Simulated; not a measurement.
**CdS (Greenockite): band edges against volume**

How do the gap and the masses of CdS (Greenockite) follow its volume? The cell was relaxed beforehand at this level; its volume lies 1.2 % over that of the starting entry.

Program: an electronic-structure code. Level of theory: DFT r2SCAN, scalar-relativistic, plane waves, PAW; PAW set soft_1. Results are calculated unless marked as measured.

Most raw output is cut from this account.

The database entry behind the starting cell differs from later determinations by our own check (about 0.35 % long), so it need not match the best structure at ambient conditions.

### Step 1. Set-up

Symmetry: P6_3mc, No. 186, hexagonal system. Conventional cell: a = 4.165 Å, b = 4.165 Å, c = 6.767 Å, α = 90.00°, β = 90.00°, γ = 120.00°. Cd has 4 S at 2.54 to 2.55 Å nearest. Nearest to S lie 4 Cd at 2.54 to 2.55 Å. Farther neighbours and most contacts between anions are not listed.

### Step 2. Tight relaxation

The runs that follow take small differences, which need a base closer to rest than an ordinary relaxation gives.

input.yaml

```yaml
crystal:
  lattice:
    - [4.1649802156, 0.0, 0.0]
    - [-2.0824901078, 3.606978673, 0.0]
    - [0.0, 0.0, 6.767119424]
  atoms:
    - { symbol: Cd, position: [0.3333333333, 0.6666666667, -0.0009648008] }
    - { symbol: Cd, position: [0.6666666667, 0.3333333333, 0.4990351992] }
    - { symbol: S, position: [0.3333333333, 0.6666666667, 0.3759648008] }
    - { symbol: S, position: [0.6666666667, 0.3333333333, 0.8759648008] }
kpoints:
  mp_grid: { grid: [6, 6, 4] }
hamiltonian:
  xc: r2scan
  pseudopotentials: { kind: paw, paw: { folder: soft_1 } }
scf:
  occupations: { method: fixed }
output:
  forces: true
  stress: true
  eigenvalues: true
relax:
  adjacent_minimum: "off"
  f_tol: 0.001
  max_steps: 60
  cell: { stress_tol: 0.01 }
```

Command:

```sh
$ dft run input.yaml --threads 8 --pin off --max-ram 16384MiB --backend cpu --events-out ev --progress --plain --runs-dir out
```

The job ended after 4.5 s (8 threads of Arm Neoverse V2, shared host; peak memory 0.63 GiB).

Little changed from the start: no atom moved by 0.005 Å and no cell edge by 0.1 %.

This step gave:

| Item | Value |
| --- | --- |
| free energy | -18351.3494 eV |
| pressure | 0.001117 GPa |
| energy per atom | -4587.8373 eV |
| volume per atom | 25.42 Å³/atom |
| VBM k | 0, 0, 0 |
| CBM k | 0, 0, 0 |
| gap on the ground-state mesh | 1.627 eV |
| direct gap on the ground-state mesh | 1.627 eV |

### Step 3. Cell, V/V0 = 1

Only what the input leaves free is relaxed, among it some of the cell's degrees of freedom.

The unstrained member of the series.

input.yaml: that of step 2 with these lines changed.

```diff
@@ -16,3 +16,3 @@
 scf:
-  occupations: { method: fixed }
+  occupations: { method: gaussian, width: 0.02 }
 output:
@@ -25,2 +25,2 @@
   max_steps: 60
-  cell: { stress_tol: 0.01 }
+  cell: { stress_tol: 0.02, fix: [volume] }
```

Elapsed: 4.3 s, on 8 threads; peak memory 0.64 GiB; 31 s of CPU time.

Little changed from the start: no atom moved by 0.005 Å and no cell edge by 0.1 %.

The pressure is 0.00 GPa.

### Step 4. Band edges, V/V0 = 1

The curvature is taken from levels at small steps around each extremum, in 13 directions and at two step lengths.

input.yaml, the sections that differ from step 3:

```yaml
scf:
  occupations: { method: gaussian, width: 0.01 }
  n_extra_bands: 10
output:
  eigenvalues: true
  eigenstates:
    kpoints:
      - [0.0, 0.0, 0.0]
      - [0.005303018, -0.002651509, 0.0]
      - [0.0, 0.004592548, 0.0]
      - [0.0, 0.0, 0.008616164]
      - [0.0037498, 0.001372522, 0.0]
      - [0.0037498, -0.005122322, 0.0]
      - [0.0037498, -0.0018749, 0.006092548]
      - [0.0037498, -0.0018749, -0.006092548]
      [... 98 more points cut here ...]
checkpoint:
  read: start.run
  write: ck
  compress: false
  write_wavefunctions: false
  write_every: 100000
# crystal, kpoints, hamiltonian: as in step 3
# relax: removed
```

The job ended after 8.1 s (8 threads; peak memory 0.74 GiB).

Principal masses from central differences at 0.008 and 0.03 1/Å; none where several bands meet, where no mass tensor could be fitted or where the gap at the point is too small for a parabola. Band extrema:

| band | point | k1 | k2 | k3 | valleys in the zone | degeneracy | E - E_VBM (eV) | direct gap there (eV) | m1 (m_e) | m2 (m_e) | m3 (m_e) | DOS mass of one valley (m_e) | conductivity mass (m_e) | non-parabolicity (1/eV) |
| --- | --- | --- | --- | --- | --- | --- | --- | --- | --- | --- | --- | --- | --- | --- |
| conduction | Γ | 0 | 0 | 0 | 1 | 1 | 1.627 | 1.627 | 0.149 | 0.16 | 0.16 | 0.156 | 0.156 | - |
| valence | Γ | 0 | 0 | 0 | 1 | 2 | 0 | 1.627 | - | - | - | - | - | - |

The gap is 1.627 eV.

### Step 5. Cell, V/V0 = 0.98

The volume is imposed; shape and ions relax where symmetry leaves them free.

The cell differs from the one that the last finished run ended in (a 4.165 → 4.137 Å, b 4.165 → 4.137 Å, c 6.767 → 6.722 Å).

input.yaml

```yaml
crystal:
  lattice:
    - [4.137026486, 0.0, 0.0]
    - [-2.068513243, 3.582770033, 0.0]
    - [0.0, 0.0, 6.7217011466]
  atoms:
    - { symbol: Cd, position: [0.3333333333, 0.6666666667, -0.0009648008] }
    - { symbol: Cd, position: [0.6666666667, 0.3333333333, 0.4990351992] }
    - { symbol: S, position: [0.3333333333, 0.6666666667, 0.3759648008] }
    - { symbol: S, position: [0.6666666667, 0.3333333333, 0.8759648008] }
kpoints:
  mp_grid: { grid: [6, 6, 4] }
hamiltonian:
  xc: r2scan
  pseudopotentials: { kind: paw, paw: { folder: soft_1 } }
scf:
  occupations: { method: gaussian, width: 0.02 }
output:
  forces: true
  stress: true
  eigenvalues: true
relax:
  adjacent_minimum: "off"
  f_tol: 0.001
  max_steps: 60
  cell: { stress_tol: 0.02, fix: [volume] }
```

Wall time 5.8 s (8 threads); peak memory 0.65 GiB.

Little changed from the start: no atom moved by 0.005 Å and no cell edge by 0.1 %.

The pressure is 1.28 GPa.

### Step 6. Band edges, V/V0 = 0.98

input.yaml

```yaml
crystal:
  lattice:
    - [4.1369806897, 0.0, 0.0]
    - [-2.0684903448, 3.5827303722, 0.0]
    - [0.0, 0.0, 6.7218499657]
  atoms:
    - { symbol: Cd, position: [0.3333333333, 0.6666666667, -0.0009517907] }
    - { symbol: Cd, position: [0.6666666667, 0.3333333333, 0.4990482093] }
    - { symbol: S, position: [0.3333333333, 0.6666666667, 0.3759517907] }
    - { symbol: S, position: [0.6666666667, 0.3333333333, 0.8759517907] }
kpoints:
  mp_grid: { grid: [6, 6, 4] }
hamiltonian:
  xc: r2scan
  pseudopotentials: { kind: paw, paw: { folder: soft_1 } }
scf:
  occupations: { method: gaussian, width: 0.01 }
  n_extra_bands: 10
output:
  eigenvalues: true
  eigenstates:
    kpoints:
      - [0.0, 0.0, 0.0]
      - [0.005267367, -0.002633684, 0.0]
      - [0.0, 0.004561674, 0.0]
      - [0.0, 0.0, 0.008558525]
      - [0.003724591, 0.001363295, 0.0]
      - [0.003724591, -0.005087886, 0.0]
      - [0.003724591, -0.001862296, 0.006051791]
      - [0.003724591, -0.001862296, -0.006051791]
      [... 98 more points cut here ...]
checkpoint:
  read: start.run
  write: ck
  compress: false
  write_wavefunctions: false
  write_every: 100000
```

It took 7.8 s on 8 threads; peak memory 0.74 GiB.

Principal masses from central differences at 0.008 and 0.03 1/Å; none where several bands meet, where no mass tensor could be fitted or where the gap at the point is too small for a parabola. Band extrema:

```csv
band,point,k1,k2,k3,valleys in the zone,degeneracy,E - E_VBM (eV),direct gap there (eV),m1 (m_e),m2 (m_e),m3 (m_e),DOS mass of one valley (m_e),conductivity mass (m_e),non-parabolicity (1/eV)
conduction,Γ,0,0,0,1,1,1.676,1.676,0.151,0.162,0.162,0.158,0.158,-
valence,Γ,0,0,0,1,2,0,1.676,-,-,-,-,-,-
```

The gap is 1.676 eV, +49 meV against the first member of the series.

### Step 7. Cell, V/V0 = 1.02

The cell differs from the one that the last finished run ended in (a 4.137 → 4.193 Å, b 4.137 → 4.193 Å, c 6.722 → 6.812 Å).

input.yaml

```yaml
crystal:
  lattice:
    - [4.1925636699, 0.0, 0.0]
    - [-2.096281835, 3.6308666451, 0.0]
    - [0.0, 0.0, 6.8119360905]
  atoms:
    - { symbol: Cd, position: [0.3333333333, 0.6666666667, -0.0009648008] }
    - { symbol: Cd, position: [0.6666666667, 0.3333333333, 0.4990351992] }
    - { symbol: S, position: [0.3333333333, 0.6666666667, 0.3759648008] }
    - { symbol: S, position: [0.6666666667, 0.3333333333, 0.8759648008] }
kpoints:
  mp_grid: { grid: [6, 6, 4] }
hamiltonian:
  xc: r2scan
  pseudopotentials: { kind: paw, paw: { folder: soft_1 } }
scf:
  occupations: { method: gaussian, width: 0.02 }
output:
  forces: true
  stress: true
  eigenvalues: true
relax:
  adjacent_minimum: "off"
  f_tol: 0.001
  max_steps: 60
  cell: { stress_tol: 0.02, fix: [volume] }
```

Wall time 6 s (8 threads); peak memory 0.64 GiB; 43 s of CPU time.

Little changed from the start: no atom moved by 0.005 Å and no cell edge by 0.1 %.

The pressure is -1.14 GPa.

### Step 8. Band edges, V/V0 = 1.02

input.yaml

```yaml
crystal:
  lattice:
    - [4.1927720191, 0.0, 0.0]
    - [-2.0963860096, 3.6310470808, 0.0]
    - [0.0, 0.0, 6.8112591034]
  atoms:
    - { symbol: Cd, position: [0.3333333333, 0.6666666667, -0.0009917349] }
    - { symbol: Cd, position: [0.6666666667, 0.3333333333, 0.4990082651] }
    - { symbol: S, position: [0.3333333333, 0.6666666667, 0.3759917349] }
    - { symbol: S, position: [0.6666666667, 0.3333333333, 0.8759917349] }
kpoints:
  mp_grid: { grid: [6, 6, 4] }
hamiltonian:
  xc: r2scan
  pseudopotentials: { kind: paw, paw: { folder: soft_1 } }
scf:
  occupations: { method: gaussian, width: 0.01 }
  n_extra_bands: 10
output:
  eigenvalues: true
  eigenstates:
    kpoints:
      - [0.0, 0.0, 0.0]
      - [0.005338403, -0.002669202, 0.0]
      - [0.0, 0.004623193, 0.0]
      - [0.0, 0.0, 0.008672364]
      - [0.003774821, 0.00138168, 0.0]
      - [0.003774821, -0.005156501, 0.0]
      - [0.003774821, -0.001887411, 0.006132288]
      - [0.003774821, -0.001887411, -0.006132288]
      [... 98 more points cut here ...]
checkpoint:
  read: start.run
  write: ck
  compress: false
  write_wavefunctions: false
  write_every: 100000
```

It took 8 s on 8 threads; peak memory 0.75 GiB.

Principal masses from central differences at 0.008 and 0.03 1/Å; none where several bands meet, where no mass tensor could be fitted or where the gap at the point is too small for a parabola. Band extrema:

```csv
band,point,k1,k2,k3,valleys in the zone,degeneracy,E - E_VBM (eV),direct gap there (eV),m1 (m_e),m2 (m_e),m3 (m_e),DOS mass of one valley (m_e),conductivity mass (m_e),non-parabolicity (1/eV)
conduction,Γ,0,0,0,1,1,1.578,1.578,0.146,0.157,0.157,0.154,0.153,-
valence,Γ,0,0,0,1,2,0,1.578,-,-,-,-,-,-
```

The gap is 1.578 eV, -49 meV against the first member of the series.

### Step 9. Cell, V/V0 = 0.96

The cell differs from the one that the last finished run ended in (a 4.193 → 4.109 Å, b 4.193 → 4.109 Å, c 6.811 → 6.676 Å).

input.yaml

```yaml
crystal:
  lattice:
    - [4.1086897988, 0.0, 0.0]
    - [-2.0543448994, 3.5582297421, 0.0]
    - [0.0, 0.0, 6.6756606528]
  atoms:
    - { symbol: Cd, position: [0.3333333333, 0.6666666667, -0.0009648008] }
    - { symbol: Cd, position: [0.6666666667, 0.3333333333, 0.4990351992] }
    - { symbol: S, position: [0.3333333333, 0.6666666667, 0.3759648008] }
    - { symbol: S, position: [0.6666666667, 0.3333333333, 0.8759648008] }
kpoints:
  mp_grid: { grid: [6, 6, 4] }
hamiltonian:
  xc: r2scan
  pseudopotentials: { kind: paw, paw: { folder: soft_1 } }
scf:
  occupations: { method: gaussian, width: 0.02 }
output:
  forces: true
  stress: true
  eigenvalues: true
relax:
  adjacent_minimum: "off"
  f_tol: 0.001
  max_steps: 60
  cell: { stress_tol: 0.02, fix: [volume] }
```

The job ended after 7.3 s (8 threads; peak memory 0.63 GiB; 53 s of CPU time).

Little changed from the start: no atom moved by 0.005 Å and no cell edge by 0.1 %.

The pressure is 2.70 GPa.

### Step 10. Band edges, V/V0 = 0.96

input.yaml

```yaml
crystal:
  lattice:
    - [4.1081583739, 0.0, 0.0]
    - [-2.054079187, 3.5577695146, 0.0]
    - [0.0, 0.0, 6.6773878704]
  atoms:
    - { symbol: Cd, position: [0.3333333333, 0.6666666667, -0.0008810566] }
    - { symbol: Cd, position: [0.6666666667, 0.3333333333, 0.4991189434] }
    - { symbol: S, position: [0.3333333333, 0.6666666667, 0.3758810566] }
    - { symbol: S, position: [0.6666666667, 0.3333333333, 0.8758810566] }
kpoints:
  mp_grid: { grid: [6, 6, 4] }
hamiltonian:
  xc: r2scan
  pseudopotentials: { kind: paw, paw: { folder: soft_1 } }
scf:
  occupations: { method: gaussian, width: 0.01 }
  n_extra_bands: 10
output:
  eigenvalues: true
  eigenstates:
    kpoints:
      - [0.0, 0.0, 0.0]
      - [0.00523067, -0.002615335, 0.0]
      - [0.0, 0.004529893, 0.0]
      - [0.0, 0.0, 0.008501914]
      - [0.003698642, 0.001353797, 0.0]
      - [0.003698642, -0.005052439, 0.0]
      - [0.003698642, -0.001849321, 0.006011761]
      - [0.003698642, -0.001849321, -0.006011761]
      [... 98 more points cut here ...]
checkpoint:
  read: start.run
  write: ck
  compress: false
  write_wavefunctions: false
  write_every: 100000
```

Run time: 7.8 s. Hardware: 8 threads; peak memory 0.72 GiB; 60 s of CPU time.

Principal masses from central differences at 0.008 and 0.03 1/Å; none where several bands meet, where no mass tensor could be fitted or where the gap at the point is too small for a parabola. Band extrema:

```csv
band,point,k1,k2,k3,valleys in the zone,degeneracy,E - E_VBM (eV),direct gap there (eV),m1 (m_e),m2 (m_e),m3 (m_e),DOS mass of one valley (m_e),conductivity mass (m_e),non-parabolicity (1/eV)
conduction,Γ,0,0,0,1,1,1.725,1.725,0.153,0.165,0.165,0.161,0.161,-
valence,Γ,0,0,0,1,2,0,1.725,-,-,-,-,-,-
```

The gap is 1.725 eV, +98 meV against the first member of the series.

### Step 11. Cell, V/V0 = 1.04

The cell differs from the one that the last finished run ended in (a 4.108 → 4.220 Å, b 4.108 → 4.220 Å, c 6.677 → 6.856 Å).

input.yaml

```yaml
crystal:
  lattice:
    - [4.2197888722, 0.0, 0.0]
    - [-2.1098944361, 3.6544443619, 0.0]
    - [0.0, 0.0, 6.8561706812]
  atoms:
    - { symbol: Cd, position: [0.3333333333, 0.6666666667, -0.0009648008] }
    - { symbol: Cd, position: [0.6666666667, 0.3333333333, 0.4990351992] }
    - { symbol: S, position: [0.3333333333, 0.6666666667, 0.3759648008] }
    - { symbol: S, position: [0.6666666667, 0.3333333333, 0.8759648008] }
kpoints:
  mp_grid: { grid: [6, 6, 4] }
hamiltonian:
  xc: r2scan
  pseudopotentials: { kind: paw, paw: { folder: soft_1 } }
scf:
  occupations: { method: gaussian, width: 0.02 }
output:
  forces: true
  stress: true
  eigenvalues: true
relax:
  adjacent_minimum: "off"
  f_tol: 0.001
  max_steps: 60
  cell: { stress_tol: 0.02, fix: [volume] }
```

Elapsed: 6.3 s, on 8 threads; peak memory 0.66 GiB; 45 s of CPU time.

The pressure is -2.17 GPa.

### Step 12. Band edges, V/V0 = 1.04

input.yaml

```yaml
crystal:
  lattice:
    - [4.2201017478, 0.0, 0.0]
    - [-2.1100508739, 3.6547153202, 0.0]
    - [0.0, 0.0, 6.8551540947]
  atoms:
    - { symbol: Cd, position: [0.3333333333, 0.6666666667, -0.0010101387] }
    - { symbol: Cd, position: [0.6666666667, 0.3333333333, 0.4989898613] }
    - { symbol: S, position: [0.3333333333, 0.6666666667, 0.3760101387] }
    - { symbol: S, position: [0.6666666667, 0.3333333333, 0.8760101387] }
kpoints:
  mp_grid: { grid: [6, 6, 4] }
hamiltonian:
  xc: r2scan
  pseudopotentials: { kind: paw, paw: { folder: soft_1 } }
scf:
  occupations: { method: gaussian, width: 0.01 }
  n_extra_bands: 10
output:
  eigenvalues: true
  eigenstates:
    kpoints:
      - [0.0, 0.0, 0.0]
      - [0.0053732, -0.0026866, 0.0]
      - [0.0, 0.004653328, 0.0]
      - [0.0, 0.0, 0.008728253]
      - [0.003799426, 0.001390687, 0.0]
      - [0.003799426, -0.005190113, 0.0]
      - [0.003799426, -0.001899713, 0.006171807]
      - [0.003799426, -0.001899713, -0.006171807]
      [... 98 more points cut here ...]
checkpoint:
  read: start.run
  write: ck
  compress: false
  write_wavefunctions: false
  write_every: 100000
```

Wall time 8.5 s (8 threads); peak memory 0.76 GiB.

Principal masses from central differences at 0.008 and 0.03 1/Å; none where several bands meet, where no mass tensor could be fitted or where the gap at the point is too small for a parabola. Band extrema:

```
      band  point  k1  k2  k3  valleys in the zone  degeneracy  E - E_VBM (eV)  direct gap there (eV)  m1 (m_e)  m2 (m_e)  m3 (m_e)  DOS mass of one valley (m_e)  conductivity mass (m_e)  non-parabolicity (1/eV)
conduction      Γ   0   0   0                    1           1            1.53                   1.53     0.144     0.155     0.155                         0.151                    0.151                        -
   valence      Γ   0   0   0                    1           2               0                   1.53         -         -         -                             -                        -                        -
```

The gap is 1.530 eV, -97 meV against the first member of the series.

### Step 13. Cell, V/V0 = 0.94

The cell differs from the one that the last finished run ended in (a 4.220 → 4.080 Å, b 4.220 → 4.080 Å, c 6.855 → 6.629 Å).

input.yaml

```yaml
crystal:
  lattice:
    - [4.0799567623, 0.0, 0.0]
    - [-2.0399783811, 3.5333462025, 0.0]
    - [0.0, 0.0, 6.6289761838]
  atoms:
    - { symbol: Cd, position: [0.3333333333, 0.6666666667, -0.0009648008] }
    - { symbol: Cd, position: [0.6666666667, 0.3333333333, 0.4990351992] }
    - { symbol: S, position: [0.3333333333, 0.6666666667, 0.3759648008] }
    - { symbol: S, position: [0.6666666667, 0.3333333333, 0.8759648008] }
kpoints:
  mp_grid: { grid: [6, 6, 4] }
hamiltonian:
  xc: r2scan
  pseudopotentials: { kind: paw, paw: { folder: soft_1 } }
scf:
  occupations: { method: gaussian, width: 0.02 }
output:
  forces: true
  stress: true
  eigenvalues: true
relax:
  adjacent_minimum: "off"
  f_tol: 0.001
  max_steps: 60
  cell: { stress_tol: 0.02, fix: [volume] }
```

The job ended after 7.5 s (8 threads; peak memory 0.64 GiB; 54 s of CPU time).

The pressure is 4.29 GPa.

### Step 14. Band edges, V/V0 = 0.94

input.yaml

```yaml
crystal:
  lattice:
    - [4.0788351969, 0.0, 0.0]
    - [-2.0394175984, 3.5323748984, 0.0]
    - [0.0, 0.0, 6.6326222504]
  atoms:
    - { symbol: Cd, position: [0.3333333333, 0.6666666667, -0.0008027056] }
    - { symbol: Cd, position: [0.6666666667, 0.3333333333, 0.4991972944] }
    - { symbol: S, position: [0.3333333333, 0.6666666667, 0.3758027056] }
    - { symbol: S, position: [0.6666666667, 0.3333333333, 0.8758027056] }
kpoints:
  mp_grid: { grid: [6, 6, 4] }
hamiltonian:
  xc: r2scan
  pseudopotentials: { kind: paw, paw: { folder: soft_1 } }
scf:
  occupations: { method: gaussian, width: 0.01 }
  n_extra_bands: 10
output:
  eigenvalues: true
  eigenstates:
    kpoints:
      - [0.0, 0.0, 0.0]
      - [0.005193334, -0.002596667, 0.0]
      - [0.0, 0.004497559, 0.0]
      - [0.0, 0.0, 0.008444917]
      - [0.003672242, 0.001344134, 0.0]
      - [0.003672242, -0.005016376, 0.0]
      - [0.003672242, -0.001836121, 0.005971458]
      - [0.003672242, -0.001836121, -0.005971458]
      [... 98 more points cut here ...]
checkpoint:
  read: start.run
  write: ck
  compress: false
  write_wavefunctions: false
  write_every: 100000
```

It took 7.5 s on 8 threads; peak memory 0.7 GiB.

Principal masses from central differences at 0.008 and 0.03 1/Å; none where several bands meet, where no mass tensor could be fitted or where the gap at the point is too small for a parabola. Band extrema:

```
      band  point  k1  k2  k3  valleys in the zone  degeneracy  E - E_VBM (eV)  direct gap there (eV)  m1 (m_e)  m2 (m_e)  m3 (m_e)  DOS mass of one valley (m_e)  conductivity mass (m_e)  non-parabolicity (1/eV)
conduction      Γ   0   0   0                    1           1           1.774                  1.774     0.155     0.168     0.168                         0.163                    0.163                        -
   valence      Γ   0   0   0                    1           2               0                  1.774         -         -         -                             -                        -                        -
```

The gap is 1.774 eV, +147 meV against the first member of the series.

[end of part 1 of 2]

[Launcher and loader lines and one remark on files are left out of these logs.]

[Logs are printed without paths, hosts, clocks, repeated set-up lines and the standing remarks that a program may print on its own settings, such as how far it seeks lower states.]

[Hosts, paths, dates, database ids (printed as entryN), source tags and the programs' standing remarks are cut or masked in the printed files.]
